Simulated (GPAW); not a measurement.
# Core-hole calculation of the Zn K edge in Al2ZnSe4 (I-4), part 3 of 3

Aim: the dependence of the Zn K near-edge features of Al2ZnSe4 (I-4) on volume.

GPAW 26.7.0; X-ray absorption from dipole matrix elements to empty bands, plane-wave PAW LDA.

So far. Step 4 (Spectrum with FCH, Zn atom 5): The hole costs E(hole) − E(ground) = 9667.28 eV, and the lowest empty level of the hole cell on the spectrum's mesh lies at 5.22 eV, which puts the zero at 9672.50 eV. One term is added: -30.82 eV, since the hole is spin-paired here and a spin-polarised one costs that much less in the free atom (computed apart). The photon energy is then 9641.68 eV. The tabulated edge of the element is 9659 eV.

### 8. Spectrum with FCH, Zn atom 5

Shorter bonds are expected to push antibonding states and scattering resonances up, and longer ones down; the cell is scaled to test that.

Changed against the first core-hole run: volume scale from 1 to 1.06.

Contents of xas.py:

```python
import numpy as np
from ase import Atoms
from ase.parallel import parprint, paropen
from gpaw import GPAW, PW, FermiDirac, Mixer, MixerDif, setup_paths
from gpaw.test import gen
setup_paths.insert(0, '.')
gen('Zn', name='fch1s', xcname='LDA', corehole=(1, 0, 1), write_xml=True)
from gpaw.mpi import world
world.barrier()

atoms = Atoms('Se4ZnAl2',
    cell=[[-5.61092936, 0, 0],
     [0, 5.61092936, 0],
     [2.80546468, -2.80546468, -5.55688988]],
    scaled_positions=[[0.38, 0.39, 0.26],
     [0.13, 0.62, 0.74],
     [0.88, 0.87, 0.26],
     [0.61, 0.12, 0.74],
     [0, 0, 0],
     [0.5, 0.5, 0],
     [0.75, 0.25, 0.5]],
    pbc=True)
atoms.calc = calc = GPAW(legacy_gpaw=True, mode=PW(430), xc='LDA', setups={4: 'fch1s'},
    kpts={'size': (4, 4, 4), 'gamma': True}, occupations=FermiDirac(0.02),
    charge=0, mixer=Mixer(0.1, 5, 50), maxiter=150,
    convergence={'density': 0.0001}, txt='scf.txt')
energy = atoms.get_potential_energy() + calc.get_reference_energy()
ef = calc.get_fermi_level()
out = dict(energy=energy, fermi=ef, forces=atoms.get_forces().tolist())
parprint(f'all-electron energy {energy:.4f} eV, Fermi level {ef:.4f} eV')
ev = np.array([[calc.get_eigenvalues(k, s) for k in range(len(calc.get_ibz_k_points()))] for s in range(calc.get_number_of_spins())])
out['homo'], out['lumo'], out['counts'] = ev[ev < ef].max(), ev[ev > ef].min(), sorted(set((ev < ef).sum((0, 2)).tolist()))
out['filled'] = (ev[:, 0] < ef).sum(1).tolist()

from ase.units import Ha
from gpaw.xas import dipole_matrix_elements
nb = int(calc.get_number_of_electrons() / 2) + 107
top, nb = nb, nb + 8 + nb // 12
nscf = calc.fixed_density(kpts={'size': (4, 4, 4), 'gamma': True}, nbands=nb,
    convergence={'bands': top, 'eigenstates': 1e-5}, maxiter=60, txt='nscf.txt')
cell = atoms.cell.array
ops = [cell.T @ U.T @ np.linalg.inv(cell.T) for U in nscf.wfs.kd.symmetry.op_scc]
filled = [21]  # bands filled in the ground state, by spin
E = np.arange(-6, 34, 0.1)
fwhm = np.interp(E, [4, 25], [1.67, 3.5])
Y, X, zero, highest = 0, 0, 1e9, 1e9
for spin in range(nscf.get_number_of_spins()):
    wfs = nscf.wfs
    A = dipole_matrix_elements(wfs.setups[4])
    eps = np.zeros((wfs.kd.nibzkpts, nb))
    d = np.zeros((3, A.shape[1], wfs.kd.nibzkpts, nb), complex)
    for kpt in wfs.kpt_u:
        if kpt.s == spin and 4 in kpt.P_ani:
            eps[kpt.k] = kpt.eps_n * Ha
            d[:, :, kpt.k] = (kpt.weight * wfs.nspins / 2) ** 0.5 * np.inner(A, kpt.P_ani[4])
    world.sum(eps)
    world.sum(d)
    T = np.einsum('amkn,bmkn->abkn', d, d.conj()).real
    T = sum(np.einsum('ai,ijkn,bj->abkn', R, T, R) for R in ops) / len(ops)
    empty = np.ones_like(eps, bool) & (np.arange(nb) >= filled[spin])
    zero, highest = min(zero, eps[empty].min()), min(highest, eps[:, top - 1].min())
    lines = [(eps, T, empty)] if spin == 0 else lines + [(eps, T, empty)]
for eps, T, empty in lines:
    f = np.einsum('aakn->akn', T).reshape(3, -1)
    x = eps.ravel() - zero
    w = np.interp(x, E, fwhm) / 2.35482
    g = np.exp(-0.5 * ((E[:, None] - x) / w) ** 2) / (w * (2 * np.pi) ** 0.5)
    Y = Y + (f * empty.ravel()) @ g.T
    X = X + (f * ~empty.ravel()) @ g.T
out.update(E=E.round(2).tolist(), xas=Y.tolist(), xes=X.tolist(), zero=zero, valid=highest - zero, nk=len(eps), nb=nb)
for i in range(0, len(E), 10):
    parprint(f'{E[i]:7.2f}', *(f'{v:10.3e}' for v in Y[:, i]))
import json
with paropen('out.json', 'w') as f:
    json.dump(out, f)
```

On the command line:

```sh
> OMP_NUM_THREADS=1 mpirun -n 2 gpaw python xas.py
```

Numbers of over 12 decimals in the logs are rounded to 6 here.

What it wrote:

```text
Input parameters:
  convergence: {density: 0.0001}
  kpts: {gamma: True,
         size: (4, 4, 4)}
  maxiter: 150
  mixer: {backend: pulay,
          beta: 0.1,
          method: separate,
          nmaxold: 5,
          weight: 50}
  mode: {ecut: 430.0,
         name: pw}
  occupations: {fixmagmom: False,
                name: fermi-dirac,
                width: 0.02}
  setups: {4: fch1s}

Initialize ...

[...]
warnings.warn('Using symmetrized grid: ({},{},{}).\n'.format(*N_c))
<dir> UserWarning: Initial realspace grid (27,27,35) inconsistent with symmetries.
  warnings.warn(
<dir> UserWarning: Using symmetrized grid: (35,35,35).

  warnings.warn('Using symmetrized grid: ({},{},{}).\n'.format(*N_c))
all-electron energy -316378.0003 eV, Fermi level 3.4251 eV
[...]
32.00  1.285e-07  1.285e-07  1.421e-07
  33.00  1.329e-07  1.329e-07  1.399e-07
[key lines of the parts left out:]
Converged after 16 iterations.
Dipole moment: (-2.237221, -2.237221, 0.000000) |e|*Ang
Free energy:    -44.235546
Fermi level: 3.42508
```

Elapsed: 2.5 min, on 2 MPI ranks of Arm Neoverse V1, shared host; peak memory 0.36 GiB.

```csv
E (eV),first run,this run
-2.0,0.00,0.00
-1.0,0.00,0.00
0.0,0.05,0.03
1.0,0.33,0.25
2.0,0.82,0.75
3.0,1.20,1.18
4.0,1.88,1.93
5.0,2.01,2.15
6.0,1.26,1.36
7.0,0.96,0.99
8.0,0.87,0.86
9.0,0.87,0.89
10.0,0.99,1.02
11.0,1.03,1.05
12.0,1.01,1.01
13.0,0.99,0.96
14.0,0.96,0.90
15.0,0.87,0.80
16.0,0.78,0.75
17.0,0.80,0.82
18.0,0.89,0.90
19.0,0.90,0.87
20.0,0.84,0.83
21.0,0.82,0.82
22.0,0.83,0.82
23.0,0.80,0.78
24.0,0.75,0.74
25.0,0.73,0.75
26.0,0.75,0.78
27.0,0.79,0.79
28.0,0.79,0.78
29.0,0.78,0.77
30.0,0.76,0.76
31.0,0.75,0.75
32.0,0.74,0.76
```

Against the first run the r.m.s. difference is 5 %. The highest intensity below 24 eV goes from 4.6 eV (2.13) to 4.6 eV (2.24).

The photon energy of the zero moves by -0.28 eV.

### 9. Reference energy of the cell

The cell changes for the next run, so it gets a reference energy of its own.

The cell differs from the one that the last finished run ended in (a 5.611 → 5.663 Å, b 5.611 → 5.663 Å, c 6.828 → 6.892 Å).

Contents of scf.py:

```python
import numpy as np
from ase import Atoms
from ase.parallel import parprint, paropen
from gpaw import GPAW, PW, FermiDirac, Mixer, MixerDif, setup_paths
from gpaw.test import gen
setup_paths.insert(0, '.')
gen('Zn', name='nch1s', xcname='LDA', corehole=(1, 0, 0), write_xml=True)
from gpaw.mpi import world
world.barrier()

atoms = Atoms('Se4ZnAl2',
    cell=[[-5.66337099, 0, 0],
     [0, 5.66337099, 0],
     [2.8316855, -2.8316855, -5.60882644]],
    scaled_positions=[[0.38, 0.39, 0.26],
     [0.13, 0.62, 0.74],
     [0.88, 0.87, 0.26],
     [0.61, 0.12, 0.74],
     [0, 0, 0],
     [0.5, 0.5, 0],
     [0.75, 0.25, 0.5]],
    pbc=True)
atoms.calc = calc = GPAW(legacy_gpaw=True, mode=PW(430), xc='LDA', setups={4: 'nch1s'},
    kpts={'size': (4, 4, 4), 'gamma': True}, occupations=FermiDirac(0.02),
    charge=0, mixer=Mixer(0.1, 5, 50), maxiter=150,
    convergence={'density': 0.0001}, txt='scf.txt')
energy = atoms.get_potential_energy() + calc.get_reference_energy()
ef = calc.get_fermi_level()
out = dict(energy=energy, fermi=ef, forces=atoms.get_forces().tolist())
parprint(f'all-electron energy {energy:.4f} eV, Fermi level {ef:.4f} eV')
ev = np.array([[calc.get_eigenvalues(k, s) for k in range(len(calc.get_ibz_k_points()))] for s in range(calc.get_number_of_spins())])
out['homo'], out['lumo'], out['counts'] = ev[ev < ef].max(), ev[ev > ef].min(), sorted(set((ev < ef).sum((0, 2)).tolist()))
out['filled'] = (ev[:, 0] < ef).sum(1).tolist()
import json
with paropen('out.json', 'w') as f:
    json.dump(out, f)
```

On the command line:

```sh
> OMP_NUM_THREADS=1 mpirun -n 2 gpaw python scf.py
```

What it wrote:

```text
Input parameters:
  convergence: {density: 0.0001}
  kpts: {gamma: True,
         size: (4, 4, 4)}
  maxiter: 150
  mixer: {backend: pulay,
          beta: 0.1,
          method: separate,
          nmaxold: 5,
          weight: 50}
  mode: {ecut: 430.0,
         name: pw}
  occupations: {fixmagmom: False,
                name: fermi-dirac,
                width: 0.02}
  setups: {4: nch1s}

Initialize ...

[...]
*s    :     0.771506
4p(0) :    -0.045217     1.008310
*p    :     0.954783
3d(10):    -0.383140     0.154691
*d    :     0.616860
--------------------------------

Diagonalizing with gridspacing h=0.050

state   all-electron     PAW
-------------------------------
4s:      -0.228494    -0.228671
4p:      -0.045217    -0.045275
3d:      -0.383140    -0.383726
*f:                    0.072913
-------------------------------
all-electron energy -326045.6682 eV, Fermi level 3.3130 eV
[key lines of the parts left out:]
Converged after 16 iterations.
Dipole moment: (-2.195795, -2.195795, 0.000000) |e|*Ang
Free energy:    -32.229283
Fermi level: 3.31299
```

The job ended after 53 s (2 MPI ranks; peak memory 0.25 GiB).

Reference energy: -326045.668 eV with the cores included.

### 10. Spectrum with FCH, Zn atom 5

Shorter bonds are expected to push antibonding states and scattering resonances up, and longer ones down; the cell is scaled to test that.

Changed against the first core-hole run: volume scale from 1 to 1.09.

Edit xas.py of step 8 so:

```diff
@@ -11,5 +11,5 @@
 atoms = Atoms('Se4ZnAl2',
-    cell=[[-5.61092936, 0, 0],
-     [0, 5.61092936, 0],
-     [2.80546468, -2.80546468, -5.55688988]],
+    cell=[[-5.66337099, 0, 0],
+     [0, 5.66337099, 0],
+     [2.8316855, -2.8316855, -5.60882644]],
     scaled_positions=[[0.38, 0.39, 0.26],
@@ -36,3 +36,3 @@
 from gpaw.xas import dipole_matrix_elements
-nb = int(calc.get_number_of_electrons() / 2) + 107
+nb = int(calc.get_number_of_electrons() / 2) + 110
 top, nb = nb, nb + 8 + nb // 12
```

On the command line:

```sh
> OMP_NUM_THREADS=1 mpirun -n 2 gpaw python xas.py
```

What it wrote:

```text
Input parameters:
  convergence: {density: 0.0001}
  kpts: {gamma: True,
         size: (4, 4, 4)}
  maxiter: 150
  mixer: {backend: pulay,
          beta: 0.1,
          method: separate,
          nmaxold: 5,
          weight: 50}
  mode: {ecut: 430.0,
         name: pw}
  occupations: {fixmagmom: False,
                name: fermi-dirac,
                width: 0.02}
  setups: {4: fch1s}

Initialize ...

[...]
*d    :    -0.035193
--------------------------------

Diagonalizing with gridspacing h=0.050

state   all-electron     PAW
-------------------------------
4s:      -0.603317    -0.603615
4p:      -0.343743    -0.343956
3d:      -1.035193    -1.035651
*f:                   -0.018332
-------------------------------
all-electron energy -316377.6210 eV, Fermi level 3.1504 eV
[...]
32.00  1.309e-07  1.309e-07  1.422e-07
  33.00  1.371e-07  1.371e-07  1.382e-07
[key lines of the parts left out:]
Converged after 16 iterations.
Dipole moment: (-2.240631, -2.240631, 0.000000) |e|*Ang
Free energy:    -43.856273
Fermi level: 3.15037
```

Wall time 4.9 min (2 MPI ranks); peak memory 0.5 GiB.

```csv
E (eV),first run,this run
-2.0,0.00,0.00
-1.0,0.00,0.00
0.0,0.05,0.03
1.0,0.33,0.22
2.0,0.82,0.71
3.0,1.20,1.17
4.0,1.88,1.95
5.0,2.01,2.22
6.0,1.26,1.41
7.0,0.96,0.99
8.0,0.87,0.85
9.0,0.87,0.90
10.0,0.99,1.03
11.0,1.03,1.06
12.0,1.01,1.00
13.0,0.99,0.94
14.0,0.96,0.87
15.0,0.87,0.77
16.0,0.78,0.75
17.0,0.80,0.83
18.0,0.89,0.90
19.0,0.90,0.86
20.0,0.84,0.82
21.0,0.82,0.83
22.0,0.83,0.81
23.0,0.80,0.77
24.0,0.75,0.74
25.0,0.73,0.76
26.0,0.75,0.78
27.0,0.79,0.79
28.0,0.79,0.78
29.0,0.78,0.77
30.0,0.76,0.76
31.0,0.75,0.76
32.0,0.74,0.77
```

The scaled spectrum changes by 7 % r.m.s. The highest intensity below 24 eV goes from 4.6 eV (2.13) to 4.6 eV (2.30).

The photon energy of the zero moves by -0.40 eV.

### 11. The volumes side by side

```csv
volume,nearest distance (Å),shift of the zero (eV),maximum 1 (eV above own zero),maximum 2 (eV above own zero),maximum 3 (eV above own zero)
1,2.439,+0.00,4.6,11.0,18.6
1.03,2.463,-0.15,4.6,10.8,18.4
1.06,2.487,-0.28,4.6,10.8,18.2
1.09,2.510,-0.40,4.6,10.6,18.0
```

The curves, each shifted by its zero's change so that they share one photon-energy axis, counted from the zero at V × 1:

```csv
E (eV),V × 1,V × 1.03,V × 1.06,V × 1.09
-2.0,0.00,0.00,0.00,0.00
-1.0,0.00,0.00,0.00,0.00
0.0,0.05,0.06,0.07,0.07
1.0,0.33,0.35,0.38,0.39
2.0,0.82,0.85,0.88,0.90
3.0,1.20,1.27,1.34,1.43
4.0,1.88,2.01,2.12,2.23
5.0,2.01,1.99,1.96,1.93
6.0,1.26,1.23,1.20,1.18
7.0,0.96,0.96,0.94,0.92
8.0,0.87,0.86,0.85,0.84
9.0,0.87,0.90,0.93,0.96
10.0,0.99,1.02,1.04,1.06
11.0,1.03,1.04,1.04,1.04
12.0,1.01,1.01,1.00,0.98
13.0,0.99,0.97,0.95,0.92
14.0,0.96,0.92,0.87,0.83
15.0,0.87,0.82,0.78,0.75
16.0,0.78,0.76,0.76,0.77
17.0,0.80,0.83,0.85,0.87
18.0,0.89,0.90,0.90,0.89
19.0,0.90,0.88,0.86,0.84
20.0,0.84,0.83,0.82,0.82
21.0,0.82,0.82,0.83,0.83
22.0,0.83,0.82,0.81,0.80
23.0,0.80,0.78,0.76,0.75
24.0,0.75,0.74,0.74,0.75
25.0,0.73,0.74,0.75,0.77
26.0,0.75,0.77,0.78,0.79
27.0,0.79,0.79,0.79,0.78
28.0,0.79,0.79,0.78,0.77
29.0,0.78,0.77,0.76,0.76
30.0,0.76,0.75,0.76,0.76
31.0,0.75,0.75,0.75,0.76
```

### 12. Results

```yaml
absorber_and_edge: Zn K, atom 5 of the ground-state input (counted from 1)
surroundings: 4 Se at 2.44 Å (tetrahedral, site symmetry -4)
highest_intensity_below_24_ev: 4.6 eV above the zero, height 2.13
photon_energy_of_the_zero_with_the_added_terms: 9641.7 eV (raw 9672.5 eV; LDA puts this hole about 19 eV below PBE, itself good to a few eV)
```

What this shows: From V × 1 to V × 1.09 the nearest distance grows by 0.071 Å and the zero moves by -0.40 eV. Above their own zero, the maxima move from 4.6 to 4.6 eV, from 11.0 to 10.6 eV and from 18.6 to 18.0 eV. The Zn K edge of atom 5, with 4 Se at 2.44 Å (tetrahedral, site symmetry -4), has its highest intensity of the first 24 eV at 4.6 eV above the zero, near 9646 eV in photon energy (LDA puts this hole about 19 eV below PBE, itself good to a few eV), 2.1 times the mean level of the first 20 eV (Gaussian full width 1.67 eV up to 4 eV, rising linearly to 3.5 eV at 25 eV). At the Zn K edge of atom 5 polarisation matters most near 4.4 eV, where the curves differ by 0.6 on this scale. The script folds with a Gaussian, whereas the core hole's own line is a Lorentzian, so the onset is too steep and the first peak too high. The holes are only 5.5 Å apart, so the shape is probably not converged with cell size; no larger cell was run here. The mesh is coarse (0.32 Å⁻¹ between points), so small maxima may be mesh ripples. The structure is a published determination, not relaxed.

[Banner, clock and machine lines of the logs are left out without a mark of their own.]

[Logs are printed without paths, hosts, clocks, repeated set-up lines and the standing remarks that a program may print on its own settings, such as how far it seeks lower states.]

[Hosts, paths, dates, database ids (printed as entryN), source tags and the programs' standing remarks are cut or masked in the printed files.]

[Lists of maxima count a maximum above −3 eV only where it reaches 4 % of the highest in the window and stands out from its surroundings by 2 % of it (1.5 % where it reaches 55 %); shoulders and weaker maxima are passed over, and of the rest the first, up to two pre-edge ones and the few strongest are named.]
